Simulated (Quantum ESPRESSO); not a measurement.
## NaNdS2: which magnetic order is lowest

Does NaNdS2 prefer parallel or opposed moments, or none?

Method: PBE with U = 4.8 eV on Nd f (atomic projectors); plane waves with SSSP 1.3 efficiency PBE potentials, no spin-orbit coupling, in Quantum ESPRESSO 7.5.

### 1. Set-up

Symmetry: R-3m, No. 166, trigonal system. The conventional cell has a = 4.122 Å, b = 4.122 Å, c = 19.847 Å, α = 90.00°, β = 90.00°, γ = 120.00°. Na has 6 S at 2.95 Å nearest. Nd has 6 S at 2.85 Å nearest. S has 3 Nd at 2.85 Å and 3 Na at 2.95 Å nearest. Farther neighbours and most contacts between anions are not listed.

The cell comes from Materials Project 2023-11-01, a database of computed structures, and need not be the stable phase.

### 2. Run 1, typed as ferro +

The signs are those of the starting moments on the seeded atoms, the atoms that are given a moment.

File pw.in:

```
&CONTROL
  calculation = 'scf'
  prefix = 'pwscf'
  outdir = './tmp'
  pseudo_dir = './pseudo'
  disk_io = 'nowf'
/
&SYSTEM
  ibrav = 0
  celldm(1) = 8
  nat = 4
  ntyp = 3
  ecutwfc = 50
  ecutrho = 400
  nbnd = 27
  occupations = 'smearing'
  smearing = 'fd'
  degauss = 0.00734986
  nspin = 2
  starting_magnetization(1) = 0
  starting_magnetization(2) = 0.2143
  starting_magnetization(3) = 0
/
&ELECTRONS
  conv_thr = 8d-09
  electron_maxstep = 150
  mixing_beta = 0.3
/
ATOMIC_SPECIES
Na     22.9898 na_pbe_v1.5.uspp.F.UPF
Nd    144.2420 Nd.paw.z_14.atompaw.wentzcovitch.v1.2.upf
S      32.0600 s_pbe_v1.4.uspp.F.UPF
CELL_PARAMETERS alat
   0.4868394026934    0.2810768601905    1.5627190035997
  -0.4868394026934    0.2810768601905    1.5627190035997
   0.0000000000000   -0.5621537203811    1.5627190035997
ATOMIC_POSITIONS crystal
Na      0.5000000000    0.5000000000    0.5000000000
Nd      0.0000000000    0.0000000000    0.0000000000
S       0.7453709500    0.7453709500    0.7453709500
S       0.2546290500    0.2546290500    0.2546290500
K_POINTS automatic
6 6 6 0 0 0
HUBBARD {atomic}
U Nd-4f 4.8000
```

The run is started by

```bash
OMP_NUM_THREADS=1 mpirun -n 4 pw.x -nk 4 -in pw.in > pw.out
```

The program printed:

```text
Program PWSCF v.7.5 starts

     file Nd.paw.z_14.atompaw.wentzcovitch.v1.2.upf: wavefunction(s)  6S 0P 5D 0D 0F renormalized
     Message from routine setup:
     using ibrav=0 with symmetry is DISCOURAGED, use correct ibrav instead

     K-points division:     npool     =       4
     Subspace diagonalization in iterative solution of the eigenvalue problem:

     G-vector sticks info
     --------------------
     sticks:   dense  smooth     PW     G-vecs:    dense   smooth      PW
     Sum        3137    1573    487                88639    31437    5407

     Using Slab Decomposition

     bravais-lattice index     =            0
     lattice parameter (alat)  =       8.0000  a.u.
     unit-cell volume          =     656.9207 (a.u.)^3
     number of atoms/cell      =            4
     number of atomic types    =            3
     number of electrons       =        35.00
     number of Kohn-Sham states=           27
     kinetic-energy cutoff     =      50.0000  Ry
     charge density cutoff     =     400.0000  Ry
     scf convergence threshold =      8.0E-09
     mixing beta               =       0.3000
     number of iterations used =            8  plain     mixing
     Exchange-correlation=  SLA  PW   PBX  PBC
                           (   1   4   3   4   0   0   0)
     Hubbard projectors: atomic
     Hubbard parameters of DFT+U (Dudarev formulation) in eV:
     U(Nd-4f) =  4.8000

     Internal variables: lda_plus_u =T, lda_plus_u_kind = 0

     Internal variables: orbital_resolved =F, hub_pot_fix =F, apply_U = F

     celldm(1)=   8.000000  celldm(2)=   0.000000  celldm(3)=   0.000000
     celldm(4)=   0.000000  celldm(5)=   0.000000  celldm(6)=   0.000000

     crystal axes: (cart. coord. in units of alat)
               a(1) = (   0.486839   0.281077   1.562719 )
               a(2) = (  -0.486839   0.281077   1.562719 )
               a(3) = (   0.000000  -0.562154   1.562719 )

     reciprocal axes: (cart. coord. in units 2 pi/alat)
               b(1) = (  1.027033  0.592958  0.213303 )
               b(2) = ( -1.027033  0.592958  0.213303 )
               b(3) = ( -0.000000 -1.185915  0.213303 )

     PseudoPot. # 1 for Na read from file:
     na_pbe_v1.5.uspp.F.UPF
     Pseudo is Ultrasoft, Zval =  9.0
     Generated by new atomic code, or converted to UPF format
     Using radial grid of  819 points,  5 beta functions with:
                l(1) =   0
                l(2) =   0
                l(3) =   1
                l(4) =   1
                l(5) =   2
     Q(r) pseudized with  8 coefficients,  rinner =    1.250   1.250   1.250
                                                       1.250   1.250

     PseudoPot. # 2 for Nd read from file:
     Nd.paw.z_14.atompaw.wentzcovitch.v1.2.upf
     Pseudo is Projector augmented-wave + core cor, Zval = 14.0
     Generated using ATOMPAW code
     Shape of augmentation charge: BESSEL
     Using radial grid of 1105 points,  8 beta functions with:
                l(1) =   0
                l(2) =   0
                l(3) =   1
                l(4) =   1
                l(5) =   2
                l(6) =   2
                l(7) =   3
                l(8) =   3
     Q(r) pseudized with 0 coefficients

     PseudoPot. # 3 for S  read from file:
     s_pbe_v1.4.uspp.F.UPF
     Pseudo is Ultrasoft + core correction, Zval =  6.0
     Generated by new atomic code, or converted to UPF format
     Using radial grid of  907 points,  6 beta functions with:
                l(1) =   0
                l(2) =   0
                l(3) =   1
                l(4) =   1
                l(5) =   2
                l(6) =   2
     Q(r) pseudized with  8 coefficients,  rinner =    1.300   1.300   1.300
                                                       1.300   1.300

     atomic species   valence    mass     pseudopotential
     Na                9.00    22.98980     Na( 1.00)
     Nd               14.00   144.24200     Nd( 1.00)
     S                 6.00    32.06000     S ( 1.00)

     Starting magnetic structure
     atomic species   magnetization
     Na              0.000
     Nd              0.214
     S               0.000

     12 Sym. Ops., with inversion, found

   Cartesian axes

     site n.     atom                  positions (alat units)
         1        Na     tau(   1) = (   0.0000000  -0.0000000   2.3440785  )
         2        Nd     tau(   2) = (   0.0000000   0.0000000   0.0000000  )
         3        S      tau(   3) = (   0.0000000  -0.0000000   3.4944160  )
         4        S      tau(   4) = (   0.0000000  -0.0000000   1.1937410  )

     number of k points=    32  Fermi-Dirac smearing, width (Ry)=  0.0073
                       cart. coord. in units 2pi/alat
        k(    1) = (   0.0000000   0.0000000   0.0000000), wk =   0.0046296
        k(    2) = (  -0.0000000  -0.1976525   0.0355506), wk =   0.0277778
        k(    3) = (  -0.0000000  -0.3953051   0.0711011), wk =   0.0277778
        k(    4) = (   0.0000000   0.5929576  -0.1066517), wk =   0.0138889
        k(    5) = (  -0.1711721  -0.0988263   0.0711011), wk =   0.0277778
        [... 27 further k-points ...]

     Dense  grid:    88639 G-vectors     FFT dimensions: (  90,  90,  90)

     Smooth grid:    31437 G-vectors     FFT dimensions: (  60,  60,  60)

     Generating pointlists ...
     new r_m :   0.2876 (alat units)  2.3007 (a.u.) for type    1
     new r_m :   0.2774 (alat units)  2.2190 (a.u.) for type    2
     new r_m :   0.2774 (alat units)  2.2190 (a.u.) for type    3

     Initial potential from superposition of free atoms

     starting charge      34.9875, renormalised to      35.0000

     STARTING HUBBARD OCCUPATIONS:

     =================== HUBBARD OCCUPATIONS ===================
     ------------------------ ATOM    2 ------------------------
     Tr[ns(  2)] (up, down, total) =   3.00000  0.00000  3.00000
     Atomic magnetic moment for atom   2 =   3.00000
     [... lines left out ...]
     Number of occupied Hubbard levels =    3.0000

     Atomic wfc used for Hubbard projectors are NOT orthogonalized

     Starting wfcs are   45 randomized atomic wfcs
     Checking if some PAW data can be deallocated...

     Self-consistent Calculation

     iteration #  1     ecut=    50.00 Ry     beta= 0.30
     Davidson diagonalization with overlap
     ethr =  1.00E-02,  avg # of iterations =  2.0

     =================== HUBBARD OCCUPATIONS ===================
     ------------------------ ATOM    2 ------------------------
     Tr[ns(  2)] (up, down, total) =   3.18828  0.06407  3.25235
     Atomic magnetic moment for atom   2 =   3.12422
     [... lines left out ...]
     Number of occupied Hubbard levels =    3.2523

     Threshold (ethr) on eigenvalues was too large:
     Diagonalizing with lowered threshold

     Davidson diagonalization with overlap
     ethr =  8.47E-04,  avg # of iterations =  1.7

     total energy              =    -681.06852865 Ry
     estimated scf accuracy    <       0.28399478 Ry

     total magnetization       =     3.00 Bohr mag/cell
     absolute magnetization    =     3.43 Bohr mag/cell

     iteration #  2     ecut=    50.00 Ry     beta= 0.30
     Davidson diagonalization with overlap
     ethr =  8.11E-04,  avg # of iterations =  2.0

     total energy              =    -681.16522898 Ry
     estimated scf accuracy    <       0.21527173 Ry

     total magnetization       =     3.00 Bohr mag/cell
     absolute magnetization    =     3.64 Bohr mag/cell

     iteration #  3     ecut=    50.00 Ry     beta= 0.30
     Davidson diagonalization with overlap
     ethr =  6.15E-04,  avg # of iterations =  1.2

     total energy              =    -681.21631647 Ry
     estimated scf accuracy    <       0.12446692 Ry

     total magnetization       =     3.00 Bohr mag/cell
     absolute magnetization    =     3.54 Bohr mag/cell

     [... further iterations left out ...]

     iteration # 49     ecut=    50.00 Ry     beta= 0.30
     Davidson diagonalization with overlap
     ethr =  2.64E-09,  avg # of iterations =  1.7

     total energy              =    -681.41149714 Ry
     estimated scf accuracy    <       0.00000017 Ry

     total magnetization       =     3.00 Bohr mag/cell
     absolute magnetization    =     3.14 Bohr mag/cell

     iteration # 50     ecut=    50.00 Ry     beta= 0.30
     Davidson diagonalization with overlap
     ethr =  4.92E-10,  avg # of iterations =  3.6

     total energy              =    -681.41148979 Ry
     estimated scf accuracy    <       0.00000008 Ry

     total magnetization       =     3.00 Bohr mag/cell
     absolute magnetization    =     3.14 Bohr mag/cell

     iteration # 51     ecut=    50.00 Ry     beta= 0.30
     Davidson diagonalization with overlap
     ethr =  2.23E-10,  avg # of iterations =  4.8

     total energy              =    -681.41150068 Ry
     estimated scf accuracy    <       0.00000002 Ry

     total magnetization       =     3.00 Bohr mag/cell
     absolute magnetization    =     3.14 Bohr mag/cell

     iteration # 52     ecut=    50.00 Ry     beta= 0.30
     Davidson diagonalization with overlap
     ethr =  5.59E-11,  avg # of iterations =  4.7

     Magnetic moment per site  (integrated on atomic sphere of radius R)
     atom   1 (R=0.288)  charge=  8.1915  magn= -0.0015
     atom   2 (R=0.277)  charge= 10.9109  magn=  2.9766
     atom   3 (R=0.277)  charge=  5.2353  magn= -0.0280
     atom   4 (R=0.277)  charge=  5.2353  magn= -0.0280

     End of self-consistent calculation

     =================== HUBBARD OCCUPATIONS ===================
     ------------------------ ATOM    2 ------------------------
     Tr[ns(  2)] (up, down, total) =   3.06972  0.07611  3.14583
     Atomic magnetic moment for atom   2 =   2.99361
     [... lines left out ...]
     Number of occupied Hubbard levels =    3.1458

     [... lines left out ...]
     the Fermi energy is     6.9631 ev

!    total energy              =    -681.41150375 Ry
     estimated scf accuracy    <          7.8E-09 Ry
     smearing contrib. (-TS)   =      -0.00000105 Ry
     internal energy E=F+TS    =    -681.41150270 Ry

     The total energy is F=E-TS. E is the sum of the following terms:
     one-electron contribution =    -109.44323295 Ry
     hartree contribution      =      72.58461219 Ry
     xc contribution           =     -45.48636997 Ry
     ewald contribution        =    -169.35711229 Ry
     Hubbard energy            =       0.02522637 Ry
     one-center paw contrib.   =    -429.73462604 Ry

     total magnetization       =     3.00 Bohr mag/cell
     absolute magnetization    =     3.14 Bohr mag/cell

     convergence has been achieved in  52 iterations

=------------------------------------------------------------------------------=
   JOB DONE.
=------------------------------------------------------------------------------=
```

Run time: 2.7 min. Hardware: 4 MPI ranks of AMD EPYC 9R45, shared host; peak memory 1.7 GiB; 11 min of CPU time.

Spin moment in the atom's sphere by atom:

```tsv
atom	spin moment in the atom's sphere (μB)
Na1	0.00
Nd2	2.98
S3	-0.03
S4	-0.03
```

Read from the output:

| Item | Value |
| --- | --- |
| smearing term TS | 1.43e-5 eV |
| magnetization | 3 μB |
| absolute magnetization | 3.138 μB |
| final state | ferromagnetic |

Spin density in the ac plane of the conventional cell at fractional y = 0.333, with atoms of Na and Nd and S within 0.2 Å of it.

Values in e/Å³, 24 rows by 14 columns, each cell a mean:
```
0.0 0.0 0.0 0.0 0.0 0.0 0.0 0.0 0.0 0.0 0.0 0.0 0.0 0.0
0.0 0.0 0.0 0.0 0.0 0.0 0.0 0.0 0.0 0.0 0.0 0.0 0.0 0.0
0.0 0.0 0.0 0.0 0.0 0.0 0.0 0.0 0.0 0.0 0.0 0.0 0.0 0.0
0.0 0.0 0.0 0.0 0.0 0.0 0.0 0.0 0.0 0.0 0.0 0.0 0.0 0.0
0.0 0.0 0.0 0.0 0.0 0.0 0.0 0.0 0.0 0.0 0.0 0.0 0.0 0.0
0.0 0.0 0.0 0.0 0.0 0.0 0.0 0.0 0.0 0.0 0.0 0.0 0.0 0.0
0.0 0.0 0.0 0.0 0.0 0.0 0.0 0.0 0.0 0.0 0.0 0.0 0.0 0.0
0.0 0.0 0.0 0.0 0.0 0.0 0.0 0.0 0.0 0.0 0.0 0.0 0.0 0.0
0.0 0.0 0.0 0.0 0.0 0.0 0.0 0.0 0.0 0.0 0.0 0.0 0.0 0.0
0.0 0.0 0.0 0.0 0.0 0.0 0.0 0.0 0.0 0.0 0.0 0.0 0.0 0.0
0.0 0.0 0.0 0.0 0.0 0.0 0.0 0.0 0.0 0.0 0.0 0.0 0.0 0.0
0.0 0.0 0.0 0.0 0.0 0.0 0.0 0.0 0.0 0.0 0.0 0.0 0.0 0.0
0.0 0.0 0.0 0.0 0.0 0.0 0.0 0.0 0.0 0.0 0.0 0.0 0.0 0.0
0.0 0.0 0.0 0.0 0.0 0.0 0.0 0.0 0.0 0.0 0.0 0.0 0.0 0.0
0.0 0.0 0.0 0.0 0.0 0.0 0.0 0.0 0.0 0.0 0.0 0.0 0.0 0.0
0.0 0.0 0.0 0.0 0.0 0.0 0.0 0.5 1.8 2.6 2.0 0.8 0.1 0.0
0.0 0.0 0.0 0.0 0.0 0.0 0.0 0.4 1.3 1.7 1.4 0.5 0.1 0.0
0.0 0.0 0.0 0.0 0.0 0.0 0.0 0.0 0.0 0.0 0.0 0.0 0.0 0.0
0.0 0.0 0.0 0.0 0.0 0.0 0.0 0.0 0.0 0.0 0.0 0.0 0.0 0.0
0.0 0.0 0.0 0.0 0.0 0.0 0.0 0.0 0.0 0.0 0.0 0.0 0.0 0.0
0.0 0.0 0.0 0.0 0.0 0.0 0.0 0.0 0.0 0.0 0.0 0.0 0.0 0.0
0.0 0.0 0.0 0.0 0.0 0.0 0.0 0.0 0.0 0.0 0.0 0.0 0.0 0.0
0.0 0.0 0.0 0.0 0.0 0.0 0.0 0.0 0.0 0.0 0.0 0.0 0.0 0.0
0.0 0.0 0.0 0.0 0.0 0.0 0.0 0.0 0.0 0.0 0.0 0.0 0.0 0.0
```
Columns run along a (4.1 Å), rows up along c (19.8 Å), edges of the conventional cell, whose origin can differ from the input's. Atoms in or near the plane, at fractional coordinates: Na at (0.67, 0.83), Nd at (0.67, 0.33), S at (0.67, 0.08), S at (0.67, 0.59).

Valence density in the ac plane of the conventional cell at fractional y = 0.333, with atoms of Na and Nd and S within 0.2 Å of it. It is the smooth field of the valence electrons, not physical close to the nuclei.

Ten steps, logarithmic in the rise over the least value, from '0' (0 e/Å³) to '9' (14 e/Å³), each cell a mean:
```
12221100000001
12221100000001
11111000000000
00000014898510
00000003787410
11111100000000
12221100000001
12221100000001
11111112333221
10001234444432
00000123444431
00000001111100
00000000000000
11111100000000
11211112333211
11011246777642
11111235676542
12221111222111
11111000000000
00000000000000
00000011222110
10000134444432
10001234444432
11211112222211
```
Columns run along a (4.1 Å), rows up along c (19.8 Å), edges of the conventional cell, whose origin can differ from the input's. Atoms in or near the plane, at fractional coordinates: Na at (0.67, 0.83), Nd at (0.67, 0.33), S at (0.67, 0.08), S at (0.67, 0.59).

(Part 1 of 2 ends here.)

[Logs and program files are shortened in this print: banners, set-up blocks, solver, clock and traceback lines can be left out without a mark of their own.]

[Logs are printed without paths, hosts, clocks, repeated set-up lines and the standing remarks that a program may print on its own settings, such as how far it seeks lower states.]

[Hosts, paths, dates, database ids (printed as entryN), source tags and the programs' standing remarks are cut or masked in the printed files.]

[Where a cell is said to come from a database of computed structures, the database is the Materials Project.]
